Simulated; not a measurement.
# The gap of InAgTe2 (I-42d): a ladder of methods and an error budget, part 2 of 4

Wanted: the gap of InAgTe2 (I-42d) by functionals, hybrids and G0W0, carried to the basis limit, with what remains uncertain.

Density functionals, hybrids, G0W0, plane waves, PAW. Known limits of the many-body steps: not at the basis limit; screening runs away on this mesh; d shell near the gap, gap tends to lie low; no spin-orbit coupling; coarse k mesh.

So far. Step 4 (PBE+SOC): The gap stands −0.19 eV against PBE. Step 5 (HSE06): The gap stands +0.86 eV against PBE.

In doubt: the program warns that the response may not be converged on this k-mesh (step 8), which bears on dielectric and field responses; one-shot GW on d or f shells is unsure (steps 9, 10), so the values of those runs are not to be relied on.

### Step 6. PBE0

PBE0 differs from HSE06 by long-range exchange, so the pair shows what that tail is worth.

This step: DFT, PBE0, plane waves, PAW; PAW set soft_1.

Input file input.yaml:

```yaml
crystal:
  lattice:
    - [-3.2336, 3.2336, 6.31655]
    - [3.2336, -3.2336, 6.31655]
    - [3.2336, 3.2336, -6.31655]
  atoms:
    - { symbol: In, position: [0.5, 0.5, 0.0] }
    - { symbol: In, position: [0.25, 0.75, 0.5] }
    - { symbol: Ag, position: [0.0, 0.0, 0.0] }
    - { symbol: Ag, position: [0.75, 0.25, 0.5] }
    - { symbol: Te, position: [0.375, 0.3868, 0.5118] }
    - { symbol: Te, position: [0.6132, 0.125, 0.9882] }
    - { symbol: Te, position: [0.875, 0.8632, 0.4882] }
    - { symbol: Te, position: [0.1368, 0.625, 0.0118] }
kpoints:
  mp_grid: { grid: [4, 4, 4] }
  band_path:
    path:
      - [0.0, 0.0, 0.0]
      - [0.0, 0.0, 0.5]
      - [0.25, 0.25, 0.25]
      - [0.0, 0.5, 0.0]
      - [0.5, 0.5, -0.5]
      - [0.31551681, 0.68448319, -0.31551681]
      - [-0.31551681, 0.31551681, 0.31551681]
      - [-0.13103361, 0.13103361, 0.5]
    npoints: 1
hamiltonian:
  xc: pbe0
  pseudopotentials: { kind: paw, paw: { folder: soft_1 } }
scf:
  occupations: { method: fixed }
  n_extra_bands: 6
output:
  eigenvalues: true
```

Launch:

```console
> dft run input.yaml --threads 3 --pin off --max-ram 92160MiB --backend cuda --events-out ev --progress --plain --runs-dir out --devices 1 --max-vram 13GiB
```

Numbers of over 12 decimals in the logs are rounded to 6 here.

What it wrote:

```text
[...]
GPUs: using 1 of 1 available (devices: 1).
[...]
GPU FFT provider: cuFFT
GPU libraries: cuBLAS 13.8.2, cuFFT 12.4.0, cuSOLVER 12.3.4
Crystal: 8 atoms, lattice volume = 264.188 Å³
Basis set: ecut = 420 eV, 5149 PW (Γ)
Bands: 70, of which v1, the nominal top of the filled ones, is band 64 counted from 1 (63 counted from 0)
Symmetry: 8 space group operations
[...]
k-points: 13 of 64 (time reversal used)
[...]
Fermi energy:    6.807456 eV
[...]
--- Band table (eV; the first three rows and the last of 13) ---
  k-point 0: bands = [... 60 lower, 4.7990, 6.7163, 6.7163, 6.8075, 8.6745, 10.3160, 10.5732, 11.9289, ... 2 higher]
  k-point 1: bands = [... 60 lower, 5.2406, 5.4408, 6.0007, 6.5203, 9.8974, 10.5317, 11.3054, 11.5669, ... 2 higher]
  k-point 2: bands = [... 60 lower, 5.8625, 5.8625, 6.2025, 6.2025, 9.5263, 9.5263, 11.3498, 11.3498, ... 2 higher]
  k-point 12: bands = [... 60 lower, 5.3828, 5.3828, 5.7547, 5.7547, 10.1424, 10.1424, 10.3699, 10.3699, ... 2 higher]
[key lines of the parts left out:]
Free energy (F): -54326.153443 eV
```

It took 61 s on 1 × NVIDIA H100 80GB HBM3 (shared by 6 runs) with 3 threads of AMD EPYC 7R13 (Zen 3), shared host; peak memory 2.2 GiB; 2.3 min of CPU time.

Numbers from this step:

```
gap                  : 1.867 eV
valence top at       : Γ
conduction bottom at : Γ
least direct gap     : 1.867 eV
```

The gap stands +1.45 eV against PBE.

### Step 7. DDH-PBE0

Here the share of exact exchange is set once to one over ε∞ of the semilocal ground state, the screening that GW applies at long range.

This step: DFT, dielectric-dependent PBE0 (fraction 1/eps_inf of PBE), plane waves, PAW; PAW set soft_1.

Changes to input.yaml since step 6:

```diff
@@ -14,2 +14,3 @@
     - { symbol: Te, position: [0.1368, 0.625, 0.0118] }
+  host: atoms
 kpoints:
@@ -28,3 +29,6 @@
 hamiltonian:
-  xc: pbe0
+  xc:
+    exchange: pbe
+    correlation: pbe
+    exx: { coeff: inverse_dielectric }
   pseudopotentials: { kind: paw, paw: { folder: soft_1 } }
```

What it wrote:

```text
[...]
the fraction of exact exchange is that of a crystal of In2Ag2Te4
GPUs: using 1 of 1 available (devices: 1).
[...]
a weight of exact exchange comes from the crystal, and the text's number only plans the run
Solving k-mesh 4×4×4 for the fraction of exact exchange
[...]
Fermi energy:    7.339378 eV
[...]
--- Band table (eV; the first three rows and the last of 13) ---
  k-point 0: bands = [... 60 lower, 5.4495, 7.2435, 7.2435, 7.3394, 8.2781, 10.0136, 10.1880, 11.5103, ... 2 higher]
  k-point 1: bands = [... 60 lower, 5.8570, 6.0342, 6.5920, 7.0660, 9.5118, 10.1557, 10.8841, 11.1335, ... 2 higher]
  k-point 2: bands = [... 60 lower, 6.4472, 6.4472, 6.7860, 6.7860, 9.1470, 9.1470, 10.8842, 10.8842, ... 2 higher]
  k-point 12: bands = [... 60 lower, 5.9925, 5.9925, 6.3627, 6.3627, 9.7893, 9.7893, 10.0634, 10.0634, ... 2 higher]
[key lines of the parts left out:]
Free energy (F): -54309.334076 eV
```

The job ended after 4.9 min (1 × NVIDIA H100 80GB HBM3 (shared by 6 runs) with 3 threads; peak memory 18 GiB; 11 min of CPU time).

Numbers from this step:

- gap: 0.9387 eV
- valence top at: Γ
- conduction bottom at: Γ
- least direct gap: 0.9387 eV
- exact-exchange fraction: 0.09452

The gap stands +0.52 eV against PBE; the share of exchange is 0.095, one over an ε∞ of 10.6.

### Step 8. Dielectric tensor

ε∞ sets how strongly the crystal screens. Perturbation theory gives it with local fields and without a sum over empty bands.

This step: dielectric response by perturbation theory, PBE, plane waves, PAW; PAW set soft_1.

Input file input.yaml:

```yaml
crystal:
  lattice:
    - [-3.2336, 3.2336, 6.31655]
    - [3.2336, -3.2336, 6.31655]
    - [3.2336, 3.2336, -6.31655]
  atoms:
    - { symbol: In, position: [0.5, 0.5, 0.0] }
    - { symbol: In, position: [0.25, 0.75, 0.5] }
    - { symbol: Ag, position: [0.0, 0.0, 0.0] }
    - { symbol: Ag, position: [0.75, 0.25, 0.5] }
    - { symbol: Te, position: [0.375, 0.3868, 0.5118] }
    - { symbol: Te, position: [0.6132, 0.125, 0.9882] }
    - { symbol: Te, position: [0.875, 0.8632, 0.4882] }
    - { symbol: Te, position: [0.1368, 0.625, 0.0118] }
kpoints:
  mp_grid: { grid: [6, 6, 6] }
hamiltonian:
  xc: pbe
  pseudopotentials: { kind: paw, paw: { folder: soft_1 } }
scf:
  occupations: { method: fixed }
dielectric: {}
```

What it wrote:

```text
GPUs: using 1 of 1 available (devices: 1).
[...]
GPU FFT provider: cuFFT
GPU libraries: cuBLAS 13.8.2, cuFFT 12.4.0, cuSOLVER 12.3.4
Crystal: 8 atoms, lattice volume = 264.188 Å³
Basis set: ecut = 420 eV, 5149 PW (Γ), exchange–correlation on 120×120×120 points (8 copies of the dense FFT grid, shifted against one another)
Bands: 77, of which v1, the nominal top of the filled ones, is band 64 counted from 1 (63 counted from 0)
Symmetry: 8 space group operations
k-points: 112 of 216 (irreducible under 1 space group operation, time reversal used)
[...]
GPU buffer pool allocated for 216000 grid points (all kernels)
[...]
SCF iter   1: F=—  HF=-54299.372952 eV  |F-HF|=—  |Δ(HF+E_count)|=         —  Δρ=2.18e-2  dr2=1.16e0  ethr=3.10e-3  ⟨swp⟩=5.0  Hψ=27562  notcnv=0  defer=1228
[...]
SCF iter  12: F=-54299.244414 eV  HF=-54299.244414 eV  |F-HF|=1.46e-11  |Δ(HF+E_count)|=  4.29e-10  Δρ=1.63e-7  dr2=7.25e-11  ethr=1.00e-12  ⟨swp⟩=14.6  Hψ=42861  notcnv=0
SCF 1 converged in 12 iterations: F = -54299.244414 eV  dr2 = 7.25e-11
[...]
the response reads at least the filled bands of the reference SCF and the lowest empty band at each k-point, and that SCF's band table does not vouch for those bands. The notice of the band table in this run's record says why
[...]
SCF converged after 12 iterations
Free energy (F): -54299.244414 eV
[...]
Internal energy: -54299.244414 eV  (E = F + TS)
E sigma→0 (E₀):  -54299.244414 eV
Fermi energy:    7.647786 eV
[...]
--- Band table (eV; the first three rows and the last of 112) ---
  k-point 0: bands = [... 60 lower, 5.8425, 7.5491, 7.5491, 7.6478, 8.0664, 9.8330, 9.9589, 11.2616, ... 9 higher]
  k-point 1: bands = [... 60 lower, 6.0932, 6.3804, 7.2682, 7.4747, 9.0064, 9.9587, 10.6724, 10.9830, ... 9 higher]
  k-point 2: bands = [... 60 lower, 6.3493, 6.4129, 6.8893, 7.2795, 9.3534, 9.6405, 10.5691, 10.7018, ... 9 higher]
  k-point 111: bands = [... 60 lower, 6.3582, 6.3582, 6.7245, 6.7245, 9.5822, 9.5822, 9.8808, 9.8808, ... 9 higher]
--- Dielectric response (ions clamped): 3 representative field directions + reference, inside a basis on a mesh of 1200 k-points (Σ response iterations 18) ---
  ε∞ (high-frequency dielectric tensor):
       10.423733     0.000000     0.000000
        0.000000    10.423733     0.000000
        0.000000     0.000000    10.529964
  Born effective charges Z* (e; rows j = field, columns β = displacement):
    site 0:
         2.56937   -0.31029    0.00000
         0.31029    2.56937    0.00000
        -0.00000    0.00000    2.85010
    site 1:
         2.56937    0.31029   -0.00000
        -0.31029    2.56937    0.00000
[...]
site 2:
[...]
site 3:
[...]
site 4:
[...]
site 5:
[...]
site 6:
[...]
-0.00000   -0.53150   -2.01121
    site 7:
        -2.13904    0.00000    0.63475
         0.00000   -1.73972   -0.00000
         0.53150   -0.00000   -2.01121
  Z* charge neutrality: 3.293e-2 e pre-enforcement
  solved inside a basis spanned on kpoints, on 10×10×12 k-points, which do not settle them: ε∞ is read to err by 2.4e0, Z* by 7.3e-1 e (field_mesh: kpoints solves on kpoints); Z* is corrected for what the basis lacks
```

It took 4.2 min on 1 × NVIDIA H100 80GB HBM3 (shared by 6 runs) with 3 threads; peak memory 18 GiB.

Numbers from this step:

- stated error of ε∞: 2.4

One over ε∞ averages 0.10, well under the quarter of exact exchange in PBE0, which by this rule of thumb may open the gap too far, though a start with so narrow a gap overstates ε∞.

High-frequency dielectric tensor:

```
10.42  0.00  0.00
 0.00 10.42  0.00
 0.00  0.00 10.53
```

### Step 9. G0W0, 4×4×4 mesh, 163 empty bands, screening to 42 eV, PAW set soft_1 files

G0W0 replaces the xc potential by the self-energy, built once from these orbitals. Only a window of levels is corrected, while the sums run over the empty bands that the input names. This step takes PAW set soft_1 files.

This step: G0W0 on PBE, plane waves, PAW; PAW set soft_1.

Changes to input.yaml since step 8:

```diff
@@ -15,3 +15,3 @@
 kpoints:
-  mp_grid: { grid: [6, 6, 6] }
+  mp_grid: { grid: [4, 4, 4] }
 hamiltonian:
@@ -21,2 +21,7 @@
   occupations: { method: fixed }
-dielectric: {}
+gw:
+  n_empty_bands: 163
+  ecut_chi: 42
+  qp_bands: [v2, c2]
+  qp_kpoints: band_edges
+  screening: { model: contour_deformation }
```

What it wrote:

```text
GPUs: using 1 of 1 available (devices: 1).
[...]
GPU FFT provider: cuFFT
GPU libraries: cuBLAS 13.8.2, cuFFT 12.4.0, cuSOLVER 12.3.4
Crystal: 8 atoms, lattice volume = 264.188 Å³
Basis set: ecut = 420 eV, 5149 PW (Γ)
Bands: 77, of which v1, the nominal top of the filled ones, is band 64 counted from 1 (63 counted from 0)
Symmetry: 8 space group operations
[...]
k-points: 13 of 64 (time reversal used)
[...]
11    66      9.5496   -10.3537    -3.1536   -14.0753  0.7363    10.1868    10.1176  root ?
    12    63      6.7253   -18.9148     2.5927   -16.1838  0.7135     6.5853     6.5871  root
    12    64      6.7253   -18.9148     2.5927   -16.1838  0.7135     6.5853     6.5871  root
    12    65      9.5827   -10.2355    -3.0814   -13.8127  0.7374    10.1225    10.0785  root
    12    66      9.5827   -10.2355    -3.0814   -13.8127  0.7374    10.1225    10.0785  root
[key lines of the parts left out:]
SCF converged after 9 iterations
Free energy (F): -54299.237822 eV
Fermi energy:    7.648886 eV
```

The job ended after 43 s (1 × NVIDIA H100 80GB HBM3 (shared by 6 runs) with 3 threads; peak memory 1.5 GiB).

Numbers from this step:

* bands summed: 227
* RPA ε∞ on this mesh (eigenvalues): 20.00, 20.00, 29.19
* plane waves in the screening matrix: 179
* G0W0 gap on the mesh: 0.9603 eV
* k of the valence top: 0, 0, 0
* k of the conduction bottom: 0, 0, 0
* starting gap on the mesh: 0.4179 eV
* least direct G0W0 gap on the computed points: 0.9603 eV

The gap on the mesh goes from 0.42 eV to 0.96 eV, a correction of +0.54 eV. The program marks an edge row as in doubt. Between the two edge states, bare exchange in place of the xc potential would open the gap by 5.61 eV, and correlation takes back 5.07 eV.

### Step 10. G0W0, 4×4×4 mesh, 461 empty bands, screening to 84 eV, PAW set soft_1 files

Bands and screening cutoff are moved together, since each hides the error of the other.

Changes to input.yaml since step 9:

```diff
@@ -22,4 +22,4 @@
 gw:
-  n_empty_bands: 163
-  ecut_chi: 42
+  n_empty_bands: 461
+  ecut_chi: 84
   qp_bands: [v2, c2]
```

What it wrote:

```text
GPUs: using 1 of 1 available (devices: 1).
[...]
GPU FFT provider: cuFFT
GPU libraries: cuBLAS 13.8.2, cuFFT 12.4.0, cuSOLVER 12.3.4
Crystal: 8 atoms, lattice volume = 264.188 Å³
Basis set: ecut = 420 eV, 5149 PW (Γ)
Bands: 77, of which v1, the nominal top of the filled ones, is band 64 counted from 1 (63 counted from 0)
Symmetry: 8 space group operations
[...]
k-points: 13 of 64 (time reversal used)
[...]
1    66      9.9327    -9.3457    -3.5966   -13.1291  0.7347    10.1231    10.1194  root
[...]
12    63      6.7253   -18.9148     2.3231   -16.1838  0.7102     6.2745     6.3174  root
    12    64      6.7253   -18.9148     2.3231   -16.1838  0.7102     6.2745     6.3174  root
    12    65      9.5827   -10.2355    -3.3908   -13.8127  0.7348     9.7727     9.7691  root
    12    66      9.5827   -10.2355    -3.3908   -13.8127  0.7348     9.7727     9.7691  root
[key lines of the parts left out:]
SCF converged after 9 iterations
Free energy (F): -54299.237822 eV
Fermi energy:    7.648886 eV
```

It took 72 s on 1 × NVIDIA H100 80GB HBM3 (shared by 6 runs) with 3 threads; peak memory 2.4 GiB.

This step gave:

```
bands summed                                 : 525
RPA ε∞ on this mesh (eigenvalues)            : 19.96, 19.96, 29.13
plane waves in the screening matrix          : 445
G0W0 gap on the mesh                         : 0.9488 eV
k of the valence top                         : 0, 0, 0
k of the conduction bottom                   : 0, 0, 0
starting gap on the mesh                     : 0.4179 eV
least direct G0W0 gap on the computed points : 0.9488 eV
```

Against the run with 4×4×4 mesh, 163 empty bands, screening to 42 eV, PAW set soft_1 files, the gap moves by −0.012 eV.

(Continued in part 3 of 4.)

[Paths, hosts, dates, memory and timing lines, banners, echoed tables and standing remarks are left out of the program output.]

[Logs are printed without paths, hosts, clocks, repeated set-up lines and the standing remarks that a program may print on its own settings, such as how far it seeks lower states.]

[Runs of the session that timed out or met a known fault of the program may be left out.]

[Cells called generated may have been cut or substituted from an entry of the Crystallography Open Database or the Materials Project.]

[Hosts, paths, dates, database ids (printed as entryN), source tags and the programs' standing remarks are cut or masked in the printed files.]
